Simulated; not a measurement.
# Angle-resolved view of monolayer VO2F, part 4 of 6

How far below the vacuum do the levels of monolayer VO2F lie, and where along the normal do they sit?

DFT, r2SCAN+U, plane-wave PAW, default files, scalar-relativistic (the session's first sound run).

So far, ionisation potential, upper face (eV): step 3 (relaxation) 9.35.

## Step 4: Layer-resolved bands, DOS and potential (continued)

Simulated valence spectra by photon energy, shown to 13 eV, since a deeper line would dwarf them at some energies; the 100 % can be that line's tail at the edge; this run's widths, added to any smearing of the DOS itself: Gaussian 0.15 eV, Lorentzian 0.1 eV plus 0.08 an eV of depth. The intensity by binding energy, zero at the valence-band maximum; values in % of the maximum within 13 eV:

```
binding energy (eV)  21.2 eV  150 eV  250 eV  1486.7 eV  9251.7 eV
               -1.0     1.27    1.01    1.06       1.40       2.27
               -0.5     2.18    1.57    1.65       2.06       2.89
                0.0     16.1    8.27    8.99       10.9       10.7
                0.5     24.7    13.3    14.2       16.7       15.6
                1.0     52.7    35.4    36.2       37.2       28.7
                1.5     65.5    44.4    45.7       49.5       46.7
                2.0     40.7    30.0    30.9       34.1       36.6
                2.5     61.5    54.4    53.9       53.2       47.2
                3.0     70.5    65.7    65.0       62.2       50.9
                3.5     76.6    73.7    73.2       70.7       62.4
                4.0     97.7    97.5    97.6       97.9       98.3
                4.5     26.4    25.6    25.9       26.7       27.9
                5.0     7.43    7.26    7.35       7.99       9.70
                5.5     3.60    3.55    3.63       4.30       6.30
                6.0     2.17    2.18    2.26       2.99       5.22
                6.5     1.47    1.51    1.59       2.39       4.86
                7.0     1.06    1.13    1.22       2.10       4.81
                7.5    0.810   0.901   0.999       1.96       4.95
                8.0    0.639   0.751   0.858       1.91       5.21
                8.5    0.518   0.652   0.769       1.93       5.59
                9.0    0.428   0.585   0.715       2.01       6.08
                9.5    0.360   0.542   0.687       2.13       6.69
               10.0    0.308   0.517   0.680       2.30       7.44
               10.5    0.266   0.508   0.692       2.54       8.38
               11.0    0.232   0.513   0.723       2.84       9.55
               11.5        -   0.533   0.775       3.23       11.0
               12.0        -   0.569   0.854       3.74       12.9
               12.5        -   0.626   0.966       4.43       15.5
```

Maxima picked by a test of local sharpness, so broad peaks and shoulders can be missing; peaks within 0.45 eV of a curve's cut are left out. Valence peaks, by row:

```
photon energy (eV)  binding energy (eV)  height (% of the maximum within 13 eV)  main shell  its share (%)
              21.2                3.952                                     100        F 2p          56.94
              21.2                1.252                                   73.34        O 2p          63.41
              21.2               0.2519                                   29.49        O 2p          85.62
               150                 22.6                                   17.13        F 2s          96.45
               150                16.85                                   10.69        O 2s          81.16
               150                3.952                                     100        F 2p          67.73
               150                1.252                                   50.49        F 2p          50.34
               150               0.2519                                   14.84        O 2p          65.13
               250                 22.6                                    26.9        F 2s           96.9
               250                 16.9                                   18.81        O 2s          86.45
               250                3.952                                     100        F 2p          62.53
               250                1.252                                   51.48        F 2p          45.59
               250               0.2519                                   16.14        O 2p          67.25
              1487                 22.6                                   114.5        F 2s          97.24
              1487                16.95                                   104.3        O 2s          93.92
              1487                3.952                                     100        F 2p          50.08
              1487                1.302                                   52.82        O 2p          44.68
              1487               0.2519                                   19.42        O 2p          67.93
              9252                 22.6                                   374.4        F 2s          96.42
              9252                16.95                                   380.7        O 2s           93.5
              9252                3.952                                     100        F 2s          29.68
              9252                2.602                                   48.05        F 2p          35.03
              9252                1.502                                   47.04        O 2s          34.71
              9252               0.2519                                   18.14        O 2p          47.31
```

From the valence-band maximum. Table of planar mean, electrostatic potential by z:

```
z (Å)  planar mean, electrostatic potential (eV)
  0.0                                       8.64
  0.5                                       8.24
  1.0                                       7.95
  1.5                                       7.95
  2.0                                       7.95
  2.5                                       7.95
  3.0                                       7.95
  3.5                                       7.95
  4.0                                       7.95
  4.5                                       7.95
  5.0                                       7.95
  5.5                                       7.94
  6.0                                       7.88
  6.5                                       7.50
  7.0                                       4.53
  7.5                                      -2.31
  8.0                                      -7.53
  8.5                                      -5.92
  9.0                                       2.12
  9.5                                       4.30
 10.0                                       3.88
 10.5                                       7.79
 11.0                                       9.21
 11.5                                       9.33
 12.0                                       9.35
 12.5                                       9.35
 13.0                                       9.35
 13.5                                       9.35
 14.0                                       9.35
 14.5                                       9.35
 15.0                                       9.35
 15.5                                       9.35
 16.0                                       9.35
 16.5                                       9.35
 17.0                                       9.00
```

The intensity has structure finer than the step of the table below, so its rows give means over 2 eV, whole bins alone (the curve runs from -24.5 to 1.47 eV). Peaks (eV: height): F K -3.8: 100.0; F K, E along x -2.6: 117; F K, E along y -3.2: 114, -1.2: 68.6; F K, E along z -3.9: 169; O K -1.3: 100.0.

Shapes are the site's partial DOS without matrix elements, which overweights lines from ligand s bands. Intensity against emission energy less the core level's binding energy, zero at the valence-band maximum; means over each step; 7 of 9 lines; values in % of the unpolarised maximum:

```
emission energy less the core level's binding energy (eV)     F K  F K, E along x  F K, E along y  F K, E along z     O K  O K, E along x  O K, E along y
                                                      -22   0.134          0.0548          0.0643           0.284  0.0638          0.0569          0.0682
                                                      -20  0.0876          0.0663          0.0691           0.127  0.0817          0.0725          0.0901
                                                      -18   0.105          0.0867          0.0971           0.132   0.213           0.141           0.271
                                                      -16   0.134           0.114           0.134           0.154   0.201           0.154           0.292
                                                      -14   0.173           0.159           0.159           0.200   0.148           0.158           0.157
                                                      -12   0.260           0.239           0.235           0.306   0.202           0.232           0.198
                                                      -10   0.448           0.404           0.397           0.542   0.330           0.396           0.317
                                                       -8   0.968           0.839           0.825            1.24   0.675           0.854           0.638
                                                       -6    4.13            3.09            3.07            6.21    2.62            3.83            2.37
                                                       -4    68.2            54.1            60.6            89.9    42.9            61.0            41.3
                                                       -2    47.1            66.3            55.2            19.7    73.1            55.8            65.2
                                                        0    7.31            5.87            12.5            3.59    34.7            28.7            45.7
```

Shapes are the site's partial DOS without matrix elements, which overweights lines from ligand s bands. Emission peaks, by row:

```
          line  energy (eV)  height (%)
           F K       -3.852         100
           F K       -1.352       37.89
F K, E along x       -2.652       117.5
F K, E along y       -3.252       114.9
F K, E along y       -1.252       69.04
F K, E along z       -3.952       169.8
F K, E along z       -1.402       20.12
           O K       -3.802       59.35
           O K       -1.352         100
O K, E along x       -3.952       96.37
O K, E along x       -1.202        71.8
O K, E along y       -3.152       65.06
O K, E along y       -1.702       74.98
O K, E along y      -0.4019       84.68
O K, E along z       -1.302       167.4
     V L-alpha       -16.95       7.569
     V L-alpha       -3.902         100
     V L-alpha       -1.452       32.78
```

The broadened DOS, unweighted empty DOS by E, zero at the valence-band maximum; read off at these points:

```
E (eV)  broadened DOS, unweighted empty DOS (states/eV/cell)
  2.00                                                1.9e-5
  2.50                                                0.0251
  3.00                                                  1.01
  3.50                                                  3.43
  3.77                                                  4.13
  4.00                                                  3.36
  4.50                                                  1.72
  5.00                                                  2.83
  5.07                                                  2.91
  5.50                                                  2.64
  6.00                                                  2.28
  6.50                                                  1.14
  7.00                                                  1.28
  7.50                                                 0.420
  8.00                                                 0.504
```

Recipe: projected DOS times atomic cross section and asymmetry factor (unpolarised light, 45° from the beam), occupied states only, Fermi edge at 77 K, a Lorentzian width of 0.1 eV growing by 0.08 eV per eV of binding energy, and a resolution of 0.15 eV. Each atom is damped by exp[−depth/(λ cos θ)], θ = 75° from the normal, λ from the universal curve. Curves are cut 10 eV under the photon energy, above any shell that the free atom's threshold puts out of reach, or at the lower edge of the window: 11.2 eV at 21.2 eV, 24.6 eV at 150 eV, 24.6 eV at 250 eV, 24.6 eV at 1486.7 eV and 24.6 eV at 9251.7 eV. A star in tables and legends marks shells that hold the states left over by the projection (0.4 % of the filled ones), a stand-in for orbitals that the files don't project on. Matrix elements of the solid and inelastic losses aren't modelled, nor non-dipole terms, which matter above 3 keV.

How the area divides among the shells (%):

```
shell  21.2 eV  150 eV  250 eV  1486.7 eV  9251.7 eV
 F 2s      0.0    15.5    21.0       38.5       45.6
 F 2p     43.5    46.5    36.9       12.7        2.7
 O 2s      0.0     8.0    13.0       34.2       45.5
 O 2p     44.0    15.3    14.7        7.6        1.8
 V 4s      0.0     0.1     0.1        0.9        3.4
 V 3d     12.5    14.5    14.2        5.9        0.8
```

Cross sections used, in Mb an electron:

```
shell  21.2 eV  150 eV  250 eV  1486.7 eV  9251.7 eV
 F 2s        -    0.17   0.074     0.0014     8.0e-6
 F 2p      2.0    0.16   0.039     1.3e-4     1.2e-7
 O 2s        -    0.15   0.059     9.4e-4     4.8e-6
 O 2p      2.7   0.098   0.023     6.3e-5     5.3e-8
 V 4s    0.075   0.013  0.0062     2.5e-4     3.8e-6
 V 3d      2.0    0.22   0.054     1.4e-4     6.8e-8
```

Regions along c: top from 10.4 to 13.9 Å, middle from 8.1 to 9.3 Å, bottom from 3.5 to 7.0 Å.

States with weight above 0.08 nearest the zero at X of the zone, within the window kept, -4.3 to 5.4 eV (levels that the program groups as degenerate share a row):

```
E (eV)  weight, total  weight, top  weight, middle  weight, bottom  spin
 -2.93           1.00         0.03            0.17            0.01  down
 -2.93           1.00         0.03            0.17            0.01    up
 -1.52           1.00         0.00            0.59            0.02  down
 -1.52           1.00         0.00            0.59            0.02    up
 -1.38           1.00         0.02            0.40            0.01  down
 -1.38           1.00         0.02            0.40            0.01    up
 -1.33           1.00         0.01            0.25            0.13  down
 -1.33           1.00         0.01            0.25            0.13    up
 -0.97           1.00         0.00            0.18            0.10  down
 -0.97           1.00         0.00            0.18            0.10    up
```

States with weight above 0.08 nearest the zero at Γ of the zone, within the window kept, -4.3 to 5.4 eV (levels that the program groups as degenerate share a row):

```
E (eV)  weight, total  weight, top  weight, middle  weight, bottom  spin
 -2.40           1.00         0.03            0.10            0.00  down
 -2.40           1.00         0.03            0.10            0.00    up
 -2.27           1.00         0.00            0.41            0.03  down
 -2.27           1.00         0.00            0.41            0.03    up
 -1.70           1.00         0.02            0.48            0.02  down
 -1.70           1.00         0.02            0.48            0.02    up
 -1.15           1.00         0.00            0.65            0.01  down
 -1.15           1.00         0.00            0.65            0.01    up
 -0.99           1.00         0.01            0.28            0.06  down
 -0.99           1.00         0.01            0.28            0.06    up
```

States with weight above 0.08 nearest the zero at Y of the zone, within the window kept, -4.3 to 5.4 eV (levels that the program groups as degenerate share a row):

```
E (eV)  weight, total  weight, top  weight, middle  weight, bottom  spin
 -2.67           1.00         0.02            0.27            0.13  down
 -2.67           1.00         0.02            0.27            0.13    up
 -2.50           1.00         0.03            0.15            0.00  down
 -2.50           1.00         0.03            0.15            0.00    up
 -1.43           1.00         0.02            0.30            0.03  down
 -1.43           1.00         0.02            0.30            0.03    up
 -1.12           1.00         0.00            0.56            0.01  down
 -1.12           1.00         0.00            0.56            0.01    up
 -0.34           1.00         0.00            0.23            0.04  down
 -0.34           1.00         0.00            0.23            0.04    up
```

States with weight above 0.08 nearest the zero at S of the zone, within the window kept, -4.3 to 5.4 eV (levels that the program groups as degenerate share a row):

```
E (eV)  weight, total  weight, top  weight, middle  weight, bottom  spin
 -2.73           1.00         0.01            0.33            0.01  down
 -2.73           1.00         0.01            0.33            0.01    up
 -1.19           1.00         0.00            0.16            0.19  down
 -1.19           1.00         0.00            0.16            0.19    up
 -0.99           1.00         0.02            0.34            0.01  down
 -0.99           1.00         0.02            0.34            0.01    up
 -0.12           1.00         0.00            0.32            0.04  down
 -0.12           1.00         0.00            0.32            0.04    up
  3.24           1.00         0.01            0.55            0.04  down
  3.24           1.00         0.01            0.55            0.04    up
```

The largest force component on a free atom is 0.006 eV/Å, so the atoms are at rest for these settings too. The starting moments died away, so the state found is non-magnetic.

Measured cost: 49 s on 2 threads of Intel Xeon 6975P-C (Granite Rapids), shared host (SCF, states at listed k-points, fields at the nuclei and DOS, r2SCAN+U, spin-polarised, VO2F, 4 atoms, k-mesh 8×6×1, cutoff 500 eV).

(Continued in part 5 of 6.)

[Logs are printed without paths, hosts, clocks, repeated set-up lines and the standing remarks that a program may print on its own settings, such as how far it seeks lower states.]

[Hosts, paths, dates, database ids (printed as entryN), source tags and the programs' standing remarks are cut or masked in the printed files.]

[Maps of the electrostatic potential energy from the program leave out the sawtooth potential of an applied field or a dipole correction, so their vacuum need not be flat; work functions include it.]
